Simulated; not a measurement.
**SrHfO3 (Pm-3m): band gap by G0W0 on HSE06**

Wanted: the gap of SrHfO3 (Pm-3m) with a many-body correction, and the time that it takes.

Method: HSE06, then G0W0 on it, plane waves, PAW, in the unnamed code.

## Step 1: Set-up

Symmetry: Pm-3m, No. 221, cubic system. Conventional cell: a = 4.114 Å, b = 4.114 Å, c = 4.114 Å, α = 90.00°, β = 90.00°, γ = 90.00°. Sr has 12 O at 2.91 Å nearest. Nearest to Hf lie 6 O at 2.06 Å. Nearest to O lie 2 Hf at 2.06 Å and 4 Sr at 2.91 Å. Farther neighbours and most contacts between anions are not listed.

The cell and positions come from the Crystallography Open Database and are kept as given unless a step says otherwise. Spin-orbit coupling is left out unless a step names it. The default PAW set here is soft_1. Its files were made with PBE.

## Step 2: HSE06 levels on the mesh and at listed points

HSE06 mixes in a quarter of exact exchange at short range.

This step: DFT, HSE06, plane waves, PAW.

Contents of input.yaml:

```yaml
crystal:
  lattice:
    - [4.1138, 0.0, 0.0]
    - [0.0, 4.1138, 0.0]
    - [0.0, 0.0, 4.1138]
  atoms:
    - { symbol: Sr, position: [0.5, 0.5, 0.5] }
    - { symbol: Hf, position: [0.0, 0.0, 0.0] }
    - { symbol: O, position: [0.5, 0.0, 0.0] }
    - { symbol: O, position: [0.0, 0.5, 0.0] }
    - { symbol: O, position: [0.0, 0.0, 0.5] }
kpoints:
  mp_grid: { grid: [4, 4, 4] }
  band_path:
    path: [[0.0, 0.0, 0.0], [0.0, 0.5, 0.0], [0.5, 0.5, 0.0], [0.5, 0.5, 0.5]]
    npoints: 1
hamiltonian:
  xc: hse06
  pseudopotentials: { kind: paw, paw: { folder: "./paw" } }
scf:
  occupations: { method: fixed }
  n_extra_bands: 5
output:
  eigenvalues: true
```

Launch:

```bash
dft run input.yaml --threads 3 --pin off --max-ram 92160MiB --backend cuda --events-out ev --progress --plain --runs-dir out --devices 1 --max-vram 13GiB
```

Numbers of over 12 decimals in the logs are rounded to 6 here.

The program printed:

```text
scf.n_extra_bands = 5 over 27 filled bands (N_el = 54.0): the run solves 32 bands
GPUs: using 1 of 1 available (devices: 1).
Engine: dft, x86_64-unknown-linux-gnu
Pseudopotentials: kind: paw
Pseudopotential: Sr, paw, valence charge 10, recommended cutoff 420 eV (normal), <dir>
Pseudopotential: Hf, paw, valence charge 26, recommended cutoff 420 eV (normal), <dir>
Pseudopotential: O, paw, valence charge 6, recommended cutoff 420 eV (normal), <dir>
Functional definition: HSE06
  parameter a = 0.25
  parameter omega = 0.11/bohr
  exchange = pbe_x - a*pbe_x_sr(omega) + a*exact_x_sr(omega)
  correlation = pbe_c
davidson cushion auto → on  (no smearing: the cushion is to keep the highest requested band from converging to the state above it; pin scf.eigensolver.cushion to override)
device memory: the entry about to start is reckoned to put 0.7 GiB on a device that reports 76.6 GiB free (of which the cap on the GPU budget leaves the run 13.0 GiB)
GPU FFT provider: cuFFT
GPU libraries: cuBLAS 13.8.2, cuFFT 12.4.0, cuSOLVER 12.3.4
Crystal: 5 atoms, lattice volume = 69.619 Å³
Basis set: ecut = 420 eV, 1357 PW (Γ)
Bands: 32, of which v1, the nominal top of the filled ones, is band 27 counted from 1 (26 counted from 0)
Symmetry: 48 space group operations
Space group: Pm-3m (ITA 221), of the structure as read, at distance tolerance 4.1e-5 Å
k-points: 10 of 64
Non-local potential: Sr, projectors of the file, l = 0: 3, l = 1: 2, l = 2: 2
Non-local potential: Hf, projectors of the file, l = 0: 3, l = 1: 2, l = 2: 2, l = 3: 3
Non-local potential: O, projectors of the file, l = 0: 2, l = 1: 2, l = 2: 1
PAW form: soft (Blöchl's): semilocal exchange-correlation on the pseudo side does not see the compensation charge
PAW frozen core: Sr, regenerated for the run's functional, and the local potential with it (the file was generated under x = pbe(κ = 0.804, μ = 0.219515), c = pbe(β = 0.066725))
PAW frozen core: Hf, regenerated for the run's functional, and the local potential with it (the file was generated under x = pbe(κ = 0.804, μ = 0.219515), c = pbe(β = 0.066725))
PAW frozen core: O, regenerated for the run's functional, and the local potential with it (the file was generated under x = pbe(κ = 0.804, μ = 0.219515), c = pbe(β = 0.066725))
PAW one-centre angular grid: Sr, 110 points (default); XC on 64 Gauss nodes
PAW one-centre angular grid: Hf, 590 points (default); XC on 64 Gauss nodes
PAW one-centre angular grid: O, 110 points (default); XC on 96 Gauss nodes
Initial density: superposition of atomic densities (chi_scale 0.1, normalization cell, long waves kept (reshape's long-wave potential 0.00 eV rms))
Initial wavefunctions: pseudopotential atomic-orbital guess
GPU buffer pool allocated for 27000 grid points (all kernels)
GPU transforms: local potential and band sums: pruned to the plane-wave sphere, on 27×27×27
Functional: x = pbe(κ = 0.804, μ = 0.219515), c = pbe(β = 0.066725), warm-up for x = pbe(κ = 0.804, μ = 0.219515) + 0.25 (exact − pbe) at short range (hse, ω = 0.207870 Å⁻¹), c = pbe(β = 0.066725); HSE06 as pw.x's `hse` composes it (authors' and Libxc's form: `xc: wpbeh`)
SCF iter   1: F=—  HF=-20978.480508 eV  |F-HF|=—  |Δ(HF+E_count)|=         —  Δρ=7.90e-2  dr2=3.56e0  ethr=1.00e-1  ⟨swp⟩=6.7  Hψ=960  notcnv=0
preconditioner: auto → none  [insulator: Δε(μ)=2.483 eV  Ē_g=15.386 eV  n_scr=18 (ndim 8)  ℏωp=29.5 eV  f_vac=0.000]
SCF iter   2: F=—  HF=-20978.007305 eV  |F-HF|=—  |Δ(HF+E_count)|=   4.73e-1  Δρ=4.07e-2  dr2=1.10e0  ethr=6.59e-3  ⟨swp⟩=4.7  Hψ=1001  notcnv=0
SCF iter   3: F=—  HF=-20977.762475 eV  |F-HF|=—  |Δ(HF+E_count)|=   2.45e-1  Δρ=2.02e-2  dr2=1.41e-1  ethr=2.03e-3  ⟨swp⟩=3.8  Hψ=905  notcnv=0
SCF iter   4: F=—  HF=-20977.777180 eV  |F-HF|=—  |Δ(HF+E_count)|=   1.47e-2  Δρ=6.34e-3  dr2=1.61e-2  ethr=2.60e-4  ⟨swp⟩=3.5  Hψ=794  notcnv=0  defer=1
SCF iter   5: F=—  HF=-20977.785262 eV  |F-HF|=—  |Δ(HF+E_count)|=   8.08e-3  Δρ=2.56e-3  dr2=1.66e-3  ethr=2.98e-5  ⟨swp⟩=4.1  Hψ=1016  notcnv=0
iter 6 solved again at ethr=2.18e-7 eV; its pass at ethr=3.07e-6 eV (dr2=1.18e-4 eV) is discarded
SCF iter   6: F=-20977.786390 eV  HF=-20977.786342 eV  |F-HF|=4.87e-5  |Δ(HF+E_count)|=   1.08e-3  Δρ=5.30e-4  dr2=1.21e-4  ethr=2.18e-7  ⟨swp⟩=3.1  Hψ=1645  notcnv=0  defer=1
SCF 1 stopped early in 6 iterations: F = -20977.786390 eV  dr2 = 1.21e-4
  greatest PAW one-centre occupation: 0.999 electrons in one spin orbital (limit 2), on the Hf atom at site 1 (counted from 0), in its partial waves of l = 0
device memory: the entry about to start is reckoned to put 1.3 GiB on a device that reports 77.1 GiB free (of which the cap on the GPU budget leaves the run 13.0 GiB)
GPU FFT provider: cuFFT
GPU libraries: cuBLAS 13.8.2, cuFFT 12.4.0, cuSOLVER 12.3.4
Initial density: handed on by an earlier stage of this run
Initial wavefunctions: those handed on with the density
GPU buffer pool allocated for 27000 grid points (all kernels)
GPU transforms: local potential and band sums: pruned to the plane-wave sphere, on 27×27×27
Functional: x = pbe(κ = 0.804, μ = 0.219515) + 0.25 (exact − pbe) at short range (hse, ω = 0.207870 Å⁻¹), c = pbe(β = 0.066725); HSE06 as pw.x's `hse` composes it (authors' and Libxc's form: `xc: wpbeh`)
Exchange kernel: α = 0.2500, screened, ω = 0.2079 Å⁻¹, Wigner–Seitz truncation, v(0) = 1037.1632 eV·Å³, q-mesh 4×4×4, nearest image of the exchange supercell L = 16.46 Å, pair-density grid 20×20×20, without the augmentation charges, whose exchange is taken in its separable form by FFT convolution over the k-point mesh (sized by the pseudopotential files, 30×30×30 at the most), smooth part of the exact exchange by density-matrix convolution in up to 2.45 GiB of GPU memory as planned if the GPU has room (build and FFT work areas not counted)
Frozen-core exchange: fock
SCF iter   1: F=—  HF=-20980.348752 eV  |F-HF|=—  |Δ(HF+E_count)|=         —  Δρ=9.26e-3  dr2=6.75e-2  ethr=2.24e-6  ⟨swp⟩=7.5  Hψ=1663  notcnv=0
preconditioner: auto → none  [insulator: Δε(μ)=5.532 eV  Ē_g=20.024 eV  n_scr=18 (ndim 8)  ℏωp=31.5 eV  f_vac=0.016]
SCF iter   2: F=—  HF=-20980.287745 eV  |F-HF|=—  |Δ(HF+E_count)|=   6.10e-2  Δρ=5.76e-3  dr2=1.62e-2  ethr=2.24e-6  ⟨swp⟩=4.9  Hψ=1310  notcnv=0
SCF iter   3: F=—  HF=-20980.283219 eV  |F-HF|=—  |Δ(HF+E_count)|=   4.53e-3  Δρ=1.96e-3  dr2=4.01e-3  ethr=2.24e-6  ⟨swp⟩=4.0  Hψ=1175  notcnv=0
SCF iter   4: F=—  HF=-20980.306488 eV  |F-HF|=—  |Δ(HF+E_count)|=   2.33e-2  Δρ=1.47e-3  dr2=1.95e-3  ethr=2.24e-6  ⟨swp⟩=4.3  Hψ=1161  notcnv=0
SCF iter   5: F=—  HF=-20980.305645 eV  |F-HF|=—  |Δ(HF+E_count)|=   8.42e-4  Δρ=2.25e-4  dr2=6.74e-5  ethr=2.24e-6  ⟨swp⟩=3.5  Hψ=903  notcnv=0
SCF iter   6: F=-20980.305915 eV  HF=-20980.305928 eV  |F-HF|=1.21e-5  |Δ(HF+E_count)|=   2.82e-4  Δρ=1.29e-4  dr2=1.40e-5  ethr=7.27e-8  ⟨swp⟩=4.1  Hψ=1085  notcnv=0
SCF 2 stopped early in 6 iterations: F = -20980.305915 eV  dr2 = 1.40e-5
  greatest PAW one-centre occupation: 1.002 electrons in one spin orbital (limit 2), on the Hf atom at site 1 (counted from 0), in its partial waves of l = 0
hybrid outer 1: dexx = +2.598e-2 eV, tail = 9.68e-4 eV
GPU FFT provider: cuFFT
GPU libraries: cuBLAS 13.8.2, cuFFT 12.4.0, cuSOLVER 12.3.4
GPU buffer pool allocated for 27000 grid points (all kernels)
GPU transforms: local potential and band sums: pruned to the plane-wave sphere, on 27×27×27
Exchange kernel: α = 0.2500, screened, ω = 0.2079 Å⁻¹, Wigner–Seitz truncation, v(0) = 1037.1632 eV·Å³, q-mesh 4×4×4, nearest image of the exchange supercell L = 16.46 Å, pair-density grid 20×20×20, without the augmentation charges, whose exchange is taken in its separable form by FFT convolution over the k-point mesh (sized by the pseudopotential files, 30×30×30 at the most), smooth part of the exact exchange by density-matrix convolution in up to 2.45 GiB of GPU memory as planned if the GPU has room (build and FFT work areas not counted)
Frozen-core exchange: fock
SCF iter   1: F=—  HF=-20980.305280 eV  |F-HF|=—  |Δ(HF+E_count)|=         —  Δρ=9.64e-5  dr2=3.47e-6  ethr=8.96e-6  ⟨swp⟩=2.0  Hψ=710  notcnv=0
preconditioner: auto → none  [insulator: Δε(μ)=5.367 eV  Ē_g=19.834 eV  n_scr=18 (ndim 8)  ℏωp=31.5 eV  f_vac=0.020]
SCF iter   2: F=—  HF=-20980.305289 eV  |F-HF|=—  |Δ(HF+E_count)|=   8.54e-6  Δρ=5.25e-5  dr2=1.54e-6  ethr=5.62e-9  ⟨swp⟩=4.4  Hψ=1189  notcnv=0
iter 3 solved again at ethr=9.77e-11 eV; its pass at ethr=2.71e-9 eV (dr2=5.28e-8 eV) is discarded
SCF iter   3: F=-20980.305288 eV  HF=-20980.305288 eV  |F-HF|=1.39e-8  |Δ(HF+E_count)|=   3.64e-7  Δρ=1.59e-5  dr2=8.44e-8  ethr=9.77e-11  ⟨swp⟩=3.1  Hψ=1640  notcnv=0
SCF 3 converged in 3 iterations: F = -20980.305288 eV  dr2 = 8.44e-8
hybrid outer 2: dexx = +3.310e-6 eV, tail = 3.15e-7 eV, Δε = 7.95e-3 eV (about 4.25e-4 eV left of the loop's levels)
the search or the solves at the SCF's close seem to have found levels that the self-consistency loop had missed (the run counts 1). By its estimate they hold under 1e-12 electrons; where the run keeps them, the occupations were computed again with them
device memory: the entry about to start is reckoned to put 0.4 GiB on a device that reports 69.7 GiB free (of which the cap on the GPU budget leaves the run 13.0 GiB)
NSCF: frozen V_eff on 4 k-points
hybrid SCF converged: 2 outer / 9 inner (+6 warm-up), last move |dexx| = 3.31e-6 eV, tail = 3.15e-7 eV
Stability not checked: this state was not tested for a lower state beside it, because the functional holds exact exchange (a hybrid, or Hartree-Fock), whose exchange loop this test does not read (fock_operator; see scf.lower_state_search)
Free energy (F): -20980.305288 eV
Frozen-core exchange: fock
Harris-Foulkes:  -20980.305288 eV  (|F-HF|=1.39e-8)
Internal energy: -20980.305288 eV  (E = F + TS)
E sigma→0 (E₀):  -20980.305288 eV
Fermi energy:    9.379870 eV
--- Per-component energies (eV) ---
  E_band       = -277.562670
  E_kinetic    = 1146.379421
  E_local      = -9517.938397  (includes V_loc(G=0)·N_el)
  E_nonlocal   = 436.480594
  E_hartree    = 4347.577115
  E_xc         = -524.384142
  E_vxc        = -545.135037  (∫ρ·V_xc dr)
  E_exx        = -197.515853  (= α·E_x^exact, valence–valence)
  E_paw        = -10807.678949  (= ΣΔE_a)
  E_vpaw       = -97.480029  (= ΣTr[D̂ρ^β])
  E_aug_tail   = 0.002357  (compensation charges beyond the density's cutoff)
  E_ewald      = -5863.927668
  E_core_change = 0.700234  (= ΣΔE_core)
  E_smearing   = -0.000000  (= −TS)
  E_closure    = -0.000000  (closes the sum)
  Σ components = -20980.305288   (vs F -20980.305288, Δ=0.00e0)
--- Band table (eV; the first three rows and the last of 10) ---
  k-point 0: bands = [... 23 lower, 8.3226, 9.0927, 9.0927, 9.0927, 14.7474, 14.7474, 14.7474, 15.5955, ... 1 higher]
  k-point 1: bands = [... 23 lower, 7.8080, 7.9793, 8.9474, 8.9474, 15.0136, 16.0965, 16.0965, 16.6507, ... 1 higher]
  k-point 2: bands = [... 23 lower, 7.2015, 7.6758, 8.8675, 8.8675, 15.3602, 17.5757, 17.7325, 17.7923, ... 1 higher]
  k-point 9: bands = [... 23 lower, 5.6568, 9.3799, 9.3799, 9.3799, 17.2748, 17.2748, 17.2748, 19.5768, ... 1 higher]
```

Wall time 28 s (1 × NVIDIA H100 80GB HBM3 (shared by 6 runs) with 3 threads of AMD EPYC 7R13 (Zen 3), shared host); peak memory 1.1 GiB.

In the SCF lines HF is the Harris–Foulkes energy and dr2 the Hartree energy of the density residual, in eV; the loop may stop once dr2 is under the threshold and the program's other checks hold. Hψ counts applications of the Hamiltonian.

Numbers from this step:

| Item | Value |
| --- | --- |
| gap | 5.368 eV |
| valence top at | R |
| conduction bottom at | Γ |
| least direct gap | 5.655 eV |
| exact-exchange fraction | 0.25 |

Over mesh and listed points the gap is 5.368 eV, from k = (0.500, 0.500, 0.500) to k = Γ. The least direct gap found is 5.655 eV, at k = Γ.

(Part 1 of 2 ends here.)

[Paths, hosts, dates, memory and timing lines, banners, echoed tables and standing remarks are left out of the program output.]

[Logs are printed without paths, hosts, clocks, repeated set-up lines and the standing remarks that a program may print on its own settings, such as how far it seeks lower states.]

[Runs of the session that timed out or met a known fault of the program may be left out.]

[Cells called generated may have been cut or substituted from an entry of the Crystallography Open Database or the Materials Project.]

[Hosts, paths, dates, database ids (printed as entryN), source tags and the programs' standing remarks are cut or masked in the printed files.]

[Where an RPA ε∞ is given, it is that of the G0W0 mesh and is not shown converged in it. Names of k-points follow the symmetry that the program found, which can be lower than the space group named. Band edges on a path are those of the sampled points; other points can move an edge, and change direct to indirect where valleys lie close.]

[Hybrid gaps are those of their k-mesh and are not shown converged in it.]
